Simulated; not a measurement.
**The false plateau in GW convergence: Ga2S3 (Imm2)**

Can the band sum of G0W0 be converged at a fixed screening cutoff? A test on Ga2S3 (Imm2).

Main program and level: unnamed code; G0W0 on LDA, plane waves, PAW; PAW set soft_1.

### 1. The structure

Symmetry: Imm2, No. 44, orthorhombic system. Conventional cell: a = 3.673 Å, b = 11.141 Å, c = 5.346 Å, α = 90.00°, β = 90.00°, γ = 90.00°. Nearest to Ga lie 4 S at 2.20 to 2.32 Å. S has 3 Ga at 2.32 Å nearest. S has 2 Ga at 2.20 Å nearest. Farther neighbours and most contacts between anions are not listed.

The cell and positions are those that the Materials Project relaxed with its own functionals (PBE, PBE+U or r2SCAN), kept fixed.

### 2. 87 empty bands, screening to 50 eV

Now the one-shot GW correction: screening in the RPA, then the self-energy of the levels asked for. This step takes PAW set soft_1 files.

Contents of input.yaml:

```yaml
crystal:
  lattice:
    - [-1.83633776, 5.57061928, 2.67305246]
    - [1.83633776, -5.57061928, 2.67305246]
    - [1.83633776, 5.57061928, -2.67305246]
  atoms:
    - { symbol: Ga, position: [0.16642079, 0.00736566, 0.15905513] }
    - { symbol: Ga, position: [0.84831053, 0.00736566, 0.84094487] }
    - { symbol: S, position: [0.90747666, 0.24172383, 0.66575283] }
    - { symbol: S, position: [0.575971, 0.24172383, 0.33424717] }
    - { symbol: S, position: [0.25182003, 0.25182003, 0.0] }
kpoints:
  mp_grid: { grid: [4, 4, 4] }
hamiltonian:
  xc: lda
  pseudopotentials: { kind: paw, paw: { folder: soft_1 }, xc_functional: pbe }
scf:
  occupations: { method: fixed }
gw:
  n_empty_bands: 87
  ecut_chi: 50
  qp_bands: [v2, c2]
  qp_kpoints: band_edges
  screening: { model: contour_deformation }
```

The run is started by

```sh
$ dft run input.yaml --threads 2 --pin off --max-ram 92160MiB --backend cuda --events-out ev --progress --plain --runs-dir out --devices 1 --max-vram 13GiB
```

Numbers of over 12 decimals in the logs are rounded to 6 here.

Output:

```text
GPUs: using 1 of 1 available (devices: 1).
Engine: dft, x86_64-unknown-linux-gnu
Pseudopotentials: kind: paw
Pseudopotential: Ga, paw, valence charge 13, recommended cutoff 420 eV (normal), soft_1/Ga.paw
Pseudopotential: S, paw, valence charge 6, recommended cutoff 420 eV (normal), soft_1/S.paw
Functional definition: SPW92
  exchange = slater_x
  correlation = pw_c
device memory: the entry about to start is reckoned to put 1.3 GiB on a device that reports 44.8 GiB free (of which the cap on the GPU budget leaves the run 13.0 GiB)
GPU FFT provider: cuFFT
GPU libraries: cuBLAS 13.8.2, cuFFT 12.4.0, cuSOLVER 12.3.4
Crystal: 5 atoms, lattice volume = 109.376 Å³
Basis set: ecut = 420 eV, 2133 PW (Γ)
Bands: 27, of which v1, the nominal top of the filled ones, is band 22 counted from 1 (21 counted from 0)
Symmetry: 4 space group operations
Space group: Imm2 (ITA 44), of the structure as read, at distance tolerance 4.8e-5 Å
k-points: 18 of 64 (time reversal used)
Non-local potential: Ga, projectors of the file, l = 0: 2, l = 1: 2, l = 2: 3, l = 3: 1
Non-local potential: S, projectors of the file, l = 0: 2, l = 1: 2, l = 2: 1
PAW form: soft (Blöchl's): semilocal exchange-correlation on the pseudo side does not see the compensation charge
PAW frozen core: Ga, regenerated for the run's functional, and the local potential with it (the file was generated under x = pbe(κ = 0.804, μ = 0.219515), c = pbe(β = 0.066725))
PAW frozen core: S, regenerated for the run's functional, and the local potential with it (the file was generated under x = pbe(κ = 0.804, μ = 0.219515), c = pbe(β = 0.066725))
PAW one-centre angular grid: Ga, 590 points (default); XC on 64 Gauss nodes
PAW one-centre angular grid: S, 110 points (default); XC on 64 Gauss nodes
Initial density: superposition of atomic densities (chi_scale 0.1, normalization cell, long waves kept (reshape's long-wave potential 0.05 eV rms))
Initial wavefunctions: pseudopotential atomic-orbital guess
GPU buffer pool allocated for 91125 grid points (all kernels)
GPU transforms: local potential and band sums: pruned to the plane-wave sphere, on 45×45×45
Functional: x = slater, c = lda
SCF iter   1: F=—  HF=-10026.405314 eV  |F-HF|=—  |Δ(HF+E_count)|=         —  Δρ=4.82e-2  dr2=1.66e0  ethr=3.10e-3  ⟨swp⟩=5.0  Hψ=1962  notcnv=0  defer=51
preconditioner: auto → Resta (q_TF=auto, 2.344 Å⁻¹)  ε∞=3.7  [insulator: Δε(μ)=1.680 eV  Ē_g=14.274 eV  n_scr=20 (ndim 8)  ℏωp=23.6 eV  f_vac=0.000  ε∞_Penn≈3.7]
SCF iter   2: F=—  HF=-10025.981974 eV  |F-HF|=—  |Δ(HF+E_count)|=   4.23e-1  Δρ=2.24e-2  dr2=4.01e-1  ethr=3.10e-3  ⟨swp⟩=3.0  Hψ=1063  notcnv=0  defer=52
SCF iter   3: F=—  HF=-10025.840784 eV  |F-HF|=—  |Δ(HF+E_count)|=   1.41e-1  Δρ=5.98e-3  dr2=3.20e-2  ethr=9.11e-4  ⟨swp⟩=2.2  Hψ=915  notcnv=0  defer=52
SCF iter   4: F=—  HF=-10025.817037 eV  |F-HF|=—  |Δ(HF+E_count)|=   2.37e-2  Δρ=1.97e-3  dr2=4.27e-3  ethr=7.28e-5  ⟨swp⟩=2.9  Hψ=925  notcnv=0  defer=53
SCF iter   5: F=—  HF=-10025.817623 eV  |F-HF|=—  |Δ(HF+E_count)|=   5.85e-4  Δρ=7.11e-4  dr2=6.53e-4  ethr=9.70e-6  ⟨swp⟩=2.1  Hψ=901  notcnv=0  defer=54
SCF iter   6: F=—  HF=-10025.817650 eV  |F-HF|=—  |Δ(HF+E_count)|=   2.74e-5  Δρ=1.51e-4  dr2=3.90e-5  ethr=1.48e-6  ⟨swp⟩=2.3  Hψ=706  notcnv=0  defer=54
SCF iter   7: F=—  HF=-10025.817659 eV  |F-HF|=—  |Δ(HF+E_count)|=   8.62e-6  Δρ=5.71e-5  dr2=4.44e-6  ethr=8.87e-8  ⟨swp⟩=2.3  Hψ=725  notcnv=0  defer=48
SCF iter   8: F=—  HF=-10025.817659 eV  |F-HF|=—  |Δ(HF+E_count)|=   2.10e-7  Δρ=1.74e-5  dr2=4.73e-7  ethr=1.01e-8  ⟨swp⟩=2.0  Hψ=661  notcnv=0  defer=48
SCF iter   9: F=-10025.817659 eV  HF=-10025.817659 eV  |F-HF|=1.18e-8  |Δ(HF+E_count)|=   1.18e-7  Δρ=4.45e-6  dr2=3.27e-8  ethr=2.27e-10  ⟨swp⟩=10.6  Hψ=2349  notcnv=0
SCF 1 converged in 9 iterations: F = -10025.817659 eV  dr2 = 3.27e-8
[...]
NSCF: frozen V_eff on 1 k-points
device memory: the entry about to start is reckoned to put 0.7 GiB on a device that reports 54.4 GiB free (of which the cap on the GPU budget leaves the run 13.0 GiB)
NSCF: frozen V_eff on 1 k-points
device memory: the entry about to start is reckoned to put 0.7 GiB on a device that reports 54.5 GiB free (of which the cap on the GPU budget leaves the run 13.0 GiB)
NSCF: frozen V_eff on 1 k-points
SCF converged after 9 iterations
Free energy (F): -10025.817659 eV
Harris-Foulkes:  -10025.817659 eV  (|F-HF|=1.18e-8)
Internal energy: -10025.817659 eV  (E = F + TS)
E sigma→0 (E₀):  -10025.817659 eV
Fermi energy:    5.509839 eV
--- Per-component energies (eV) ---
  E_band       = -200.734203
  E_kinetic    = 540.528212
  E_local      = -4060.316118  (includes V_loc(G=0)·N_el)
  E_nonlocal   = -73.004626
  E_hartree    = 2304.887803
  E_xc         = -388.845057
  E_vxc        = -359.366366  (∫ρ·V_xc dr)
  E_paw        = -5566.016089  (= ΣΔE_a)
  E_vpaw       = -858.349661  (= ΣTr[D̂ρ^β])
  E_aug_tail   = -0.000422  (compensation charges beyond the density's cutoff)
  E_ewald      = -2786.967918
  E_core_change = 3.916556  (= ΣΔE_core)
  E_smearing   = -0.000000  (= −TS)
  E_closure    = 0.000000  (closes the sum)
  Σ components = -10025.817659   (vs F -10025.817659, Δ=0.00e0)
--- Band table (eV; the first three rows and the last of 18) ---
  k-point 0: bands = [... 18 lower, 3.2905, 4.4218, 4.4980, 5.3788, 6.7587, 7.9377, 9.4786, 10.5210, ... 1 higher]
  k-point 1: bands = [... 18 lower, 2.5363, 3.6329, 3.9167, 4.3308, 8.1935, 9.1559, 9.4922, 9.7085, ... 1 higher]
  k-point 2: bands = [... 18 lower, 2.9359, 2.9545, 3.3958, 3.6351, 7.7277, 7.8402, 8.6865, 9.3800, ... 1 higher]
  k-point 17: bands = [... 18 lower, 3.2690, 3.4788, 3.5553, 5.5098, 7.5066, 7.7481, 7.8126, 10.2466, ... 1 higher]
--- G₀W₀: contour deformation, 6 samples at zero and on the imaginary axis and 1 off it, 64 q-points, 87 empty bands' worth ---
  eigenvalues of the whole cell's RPA ε∞ on this k-mesh (on a slab, of 1 + 4πα/V) = 6.0018, 6.2439, 7.4068; static W/v taken at q = 0 is 0.148521
  gw.qp_kpoints: band_edges: 10 of 18 stored k-points solved, in 1 pass; an edge of the gap read off the rows below is read off those points alone
    valence top: of the k-points left out ik 3 came nearest to being solved in a further pass, in band 22 (counted from 1, as in the quasiparticle table): it holds the edge there only if its correction is more favourable than any solved in that band by at least 0.903 eV; those differ by 0.082 eV
    conduction bottom: of the k-points left out ik 3 came nearest to being solved in a further pass, in band 23 (counted from 1, as in the quasiparticle table): it holds the edge there only if its correction is more favourable than any solved in that band by at least 0.663 eV; those differ by 0.470 eV
    ik  band        ε_KS         Σx   Σc(E_QP)       V_xc       Z   E_QP_lin       E_QP  E_QP is
     0    21      4.4980   -19.0445     2.3438   -16.5473  0.7598     4.3443     4.3447  root
     0    22      5.3788   -18.6890     2.7133   -15.7460  0.7492     5.1481     5.1491  root
     0    23      6.7587   -10.2393    -3.4469   -14.8055  0.7885     7.9032     7.8781  root
     0    24      7.9377    -8.1776    -3.9538   -13.1679  0.7868     8.9979     8.9741  root
     2    21      3.3958   -17.9781     2.8868   -14.8254  0.7435     3.1284     3.1299  root
     2    22      3.6351   -17.5981     2.9310   -14.3577  0.7332     3.3230     3.3257  root
     2    23      7.7277    -6.7332    -3.5924   -11.0600  0.7997     8.4709     8.4620  root
     2    24      7.8402    -9.0843    -3.6405   -13.8655  0.7849     9.0107     8.9809  root
     4    21      3.6737   -18.0984     2.8150   -15.0088  0.7432     3.3974     3.3991  root
     4    22      3.8536   -17.9800     2.8399   -14.8451  0.7402     3.5565     3.5586  root
     4    23      7.9802    -8.8514    -3.6735   -13.5919  0.7859     9.0716     9.0473  root
     4    24      8.1253    -9.9917    -3.6966   -14.8981  0.7792     9.3737     9.3352  root
     6    21      4.1574   -18.7812     2.4466   -16.1586  0.7579     3.9809     3.9814  root
     6    22      5.2907   -18.5115     2.7683   -15.4963  0.7472     5.0427     5.0438  root
[...]
14    24      7.7703    -8.2082    -3.8572   -13.0720  0.7883     8.7980     8.7769  root
    17    21      3.5553   -19.2705     2.4913   -16.6294  0.7616     3.4052     3.4055  root
    17    22      5.5098   -18.8299     2.7518   -15.8507  0.7493     5.2815     5.2824  root
    17    23      7.5066    -7.2647    -3.7676   -11.8986  0.7953     8.3867     8.3730  root
    17    24      7.7481   -10.5675    -3.8170   -15.6530  0.7768     9.0652     9.0165  root
```

It took 11 s on 1 × NVIDIA H100 80GB HBM3 (shared by 6 runs) with 2 threads of AMD EPYC 7R13 (Zen 3), shared host; peak memory 1.1 GiB; 11 s of CPU time.

This step gave:

```yaml
bands_summed: 109
rpa_eps_infinity_on_this_mesh_eigenvalues: 6.002, 6.244, 7.407
plane_waves_in_the_screening_matrix: 87
q_points_in_the_mesh: 64
g0w0_gap_on_the_mesh: 2.596 eV
k_of_the_valence_top: -0.5, -0.5, -0.5
k_of_the_conduction_bottom: 0, 0, 0
starting_gap_on_the_mesh: 1.249 eV
z_at_the_valence_top: 0.7493
z_at_the_conduction_bottom: 0.7885
least_direct_g0w0_gap_on_the_computed_points: 2.729 eV
```

The gap on the mesh goes from 1.25 eV to 2.60 eV, a correction of +1.35 eV. Between the two edge states, bare exchange in place of the xc potential would open the gap by 7.55 eV, and correlation takes back 6.20 eV.

### 3. 456 empty bands, screening to 50 eV

input.yaml, as its differences from that of step 2:

```diff
@@ -19,3 +19,3 @@
 gw:
-  n_empty_bands: 87
+  n_empty_bands: 456
   ecut_chi: 50
```

Output:

```text
GPUs: using 1 of 1 available (devices: 1).
[...]
GPU FFT provider: cuFFT
GPU libraries: cuBLAS 13.8.2, cuFFT 12.4.0, cuSOLVER 12.3.4
Crystal: 5 atoms, lattice volume = 109.376 Å³
Basis set: ecut = 420 eV, 2133 PW (Γ)
Bands: 27, of which v1, the nominal top of the filled ones, is band 22 counted from 1 (21 counted from 0)
Symmetry: 4 space group operations
[...]
k-points: 18 of 64 (time reversal used)
[...]
2    24      7.8402    -9.0843    -3.8834   -13.8655  0.7850     8.7528     8.7381  root
[...]
17    21      3.5553   -19.2705     2.3276   -16.6294  0.7623     3.2401     3.2418  root
    17    22      5.5098   -18.8299     2.5876   -15.8507  0.7496     5.1153     5.1182  root
    17    23      7.5066    -7.2647    -3.9933   -11.8986  0.7955     8.1539     8.1472  root
    17    24      7.7481   -10.5675    -4.0635   -15.6530  0.7771     8.7919     8.7700  root
[key lines of the parts left out:]
SCF converged after 9 iterations
Free energy (F): -10025.817659 eV
Fermi energy:    5.509839 eV
```

Run time: 55 s. Hardware: 1 × NVIDIA H100 80GB HBM3 (shared by 6 runs) with 2 threads; peak memory 1.6 GiB.

Numbers from this step:

```yaml
bands_summed: 478
rpa_eps_infinity_on_this_mesh_eigenvalues: 6.026, 6.279, 7.436
plane_waves_in_the_screening_matrix: 87
g0w0_gap_on_the_mesh: 2.528 eV
k_of_the_valence_top: -0.5, -0.5, -0.5
k_of_the_conduction_bottom: 0, 0, 0
starting_gap_on_the_mesh: 1.249 eV
least_direct_g0w0_gap_on_the_computed_points: 2.661 eV
```

Against the run with 4×4×4 mesh, 87 empty bands, screening to 50 eV, PAW set soft_1 files, the gap moves by −0.07 eV.

### 4. 248 empty bands, screening to 100 eV

Bands and screening cutoff are moved together, since each hides the error of the other.

input.yaml, as its differences from that of step 3:

```diff
@@ -19,4 +19,4 @@
 gw:
-  n_empty_bands: 456
-  ecut_chi: 50
+  n_empty_bands: 248
+  ecut_chi: 100
   qp_bands: [v2, c2]
```

Output:

```text
GPUs: using 1 of 1 available (devices: 1).
[...]
GPU FFT provider: cuFFT
GPU libraries: cuBLAS 13.8.2, cuFFT 12.4.0, cuSOLVER 12.3.4
Crystal: 5 atoms, lattice volume = 109.376 Å³
Basis set: ecut = 420 eV, 2133 PW (Γ)
Bands: 27, of which v1, the nominal top of the filled ones, is band 22 counted from 1 (21 counted from 0)
Symmetry: 4 space group operations
[...]
k-points: 18 of 64 (time reversal used)
[...]
2    24      7.8402    -9.0843    -3.9639   -13.8655  0.7815     8.6692     8.6575  root
[...]
17    21      3.5553   -19.2705     2.1360   -16.6294  0.7558     3.0457     3.0502  root
    17    22      5.5098   -18.8299     2.3881   -15.8507  0.7427     4.9116     4.9187  root
    17    23      7.5066    -7.2647    -4.0029   -11.8986  0.7934     8.1441     8.1376  root
    17    24      7.7481   -10.5675    -4.1878   -15.6530  0.7717     8.6614     8.6457  root
[key lines of the parts left out:]
SCF converged after 9 iterations
Free energy (F): -10025.817659 eV
Fermi energy:    5.509839 eV
```

It took 22 s on 1 × NVIDIA H100 80GB HBM3 (shared by 6 runs) with 2 threads; peak memory 1.4 GiB; 34 s of CPU time.

The G0W0 gap on the mesh is 2.632 eV.

### 5. 1290 empty bands, screening to 100 eV

input.yaml, as its differences from that of step 4:

```diff
@@ -19,3 +19,3 @@
 gw:
-  n_empty_bands: 248
+  n_empty_bands: 1290
   ecut_chi: 100
```

Output:

```text
GPUs: using 1 of 1 available (devices: 1).
[...]
GPU FFT provider: cuFFT
GPU libraries: cuBLAS 13.8.2, cuFFT 12.4.0, cuSOLVER 12.3.4
Crystal: 5 atoms, lattice volume = 109.376 Å³
Basis set: ecut = 420 eV, 2133 PW (Γ)
Bands: 27, of which v1, the nominal top of the filled ones, is band 22 counted from 1 (21 counted from 0)
Symmetry: 4 space group operations
[...]
k-points: 18 of 64 (time reversal used)
[...]
2    24      7.8402    -9.0843    -4.1106   -13.8655  0.7815     8.5180     8.5107  root
[...]
17    21      3.5553   -19.2705     2.0309   -16.6294  0.7559     2.9384     2.9451  root
    17    22      5.5098   -18.8299     2.2922   -15.8507  0.7427     4.8131     4.8228  root
    17    23      7.5066    -7.2647    -4.1101   -11.8986  0.7936     8.0347     8.0305  root
    17    24      7.7481   -10.5675    -4.3516   -15.6530  0.7719     8.4913     8.4819  root
[key lines of the parts left out:]
SCF converged after 9 iterations
Free energy (F): -10025.817659 eV
Fermi energy:    5.509839 eV
```

Elapsed: 2.7 min, on 1 × NVIDIA H100 80GB HBM3 (shared by 6 runs) with 2 threads; peak memory 3.4 GiB; 4.8 min of CPU time.

The G0W0 gap on the mesh is 2.580 eV.

### 6. 87 empty bands, screening to 150 eV

input.yaml, as its differences from that of step 5:

```diff
@@ -19,4 +19,4 @@
 gw:
-  n_empty_bands: 1290
-  ecut_chi: 100
+  n_empty_bands: 87
+  ecut_chi: 150
   qp_bands: [v2, c2]
```

Output:

```text
GPUs: using 1 of 1 available (devices: 1).
[...]
GPU FFT provider: cuFFT
GPU libraries: cuBLAS 13.8.2, cuFFT 12.4.0, cuSOLVER 12.3.4
Crystal: 5 atoms, lattice volume = 109.376 Å³
Basis set: ecut = 420 eV, 2133 PW (Γ)
Bands: 27, of which v1, the nominal top of the filled ones, is band 22 counted from 1 (21 counted from 0)
Symmetry: 4 space group operations
[...]
k-points: 18 of 64 (time reversal used)
[...]
2    24      7.8402    -9.0843    -3.6429   -13.8655  0.7819     9.0078     8.9785  root
[...]
17    21      3.5553   -19.2705     2.4093   -16.6294  0.7553     3.3226     3.3235  root
    17    22      5.5098   -18.8299     2.6507   -15.8507  0.7421     5.1792     5.1813  root
    17    23      7.5066    -7.2647    -3.7331   -11.8986  0.7938     8.4225     8.4074  root
    17    24      7.7481   -10.5675    -3.8568   -15.6530  0.7719     9.0181     8.9766  root
[key lines of the parts left out:]
SCF converged after 9 iterations
Free energy (F): -10025.817659 eV
Fermi energy:    5.509839 eV
```

Wall time 19 s (1 × NVIDIA H100 80GB HBM3 (shared by 6 runs) with 2 threads); peak memory 1.6 GiB.

The G0W0 gap on the mesh is 2.662 eV.

### 7. 456 empty bands, screening to 150 eV

input.yaml, as its differences from that of step 6:

```diff
@@ -19,3 +19,3 @@
 gw:
-  n_empty_bands: 87
+  n_empty_bands: 456
   ecut_chi: 150
```

Output:

```text
GPUs: using 1 of 1 available (devices: 1).
[...]
GPU FFT provider: cuFFT
GPU libraries: cuBLAS 13.8.2, cuFFT 12.4.0, cuSOLVER 12.3.4
Crystal: 5 atoms, lattice volume = 109.376 Å³
Basis set: ecut = 420 eV, 2133 PW (Γ)
Bands: 27, of which v1, the nominal top of the filled ones, is band 22 counted from 1 (21 counted from 0)
Symmetry: 4 space group operations
[...]
k-points: 18 of 64 (time reversal used)
[...]
2    24      7.8402    -9.0843    -4.0974   -13.8655  0.7807     8.5316     8.5240  root
[...]
17    21      3.5553   -19.2705     1.9676   -16.6294  0.7543     2.8735     2.8818  root
    17    22      5.5098   -18.8299     2.2180   -15.8507  0.7410     4.7363     4.7485  root
    17    23      7.5066    -7.2647    -4.0947   -11.8986  0.7930     8.0504     8.0458  root
    17    24      7.7481   -10.5675    -4.3573   -15.6530  0.7708     8.4855     8.4761  root
[key lines of the parts left out:]
SCF converged after 9 iterations
Free energy (F): -10025.817659 eV
Fermi energy:    5.509839 eV
```

It took 39 s on 1 × NVIDIA H100 80GB HBM3 (shared by 6 runs) with 2 threads; peak memory 2 GiB; 56 s of CPU time.

The G0W0 gap on the mesh is 2.641 eV.

[end of part 1 of 2]

[Paths, hosts, dates, memory and timing lines, banners, echoed tables and standing remarks are left out of the program output.]

[Logs are printed without paths, hosts, clocks, repeated set-up lines and the standing remarks that a program may print on its own settings, such as how far it seeks lower states.]

[Runs of the session that timed out or met a known fault of the program may be left out.]

[Cells called generated may have been cut or substituted from an entry of the Crystallography Open Database or the Materials Project.]

[Hosts, paths, dates, database ids (printed as entryN), source tags and the programs' standing remarks are cut or masked in the printed files.]
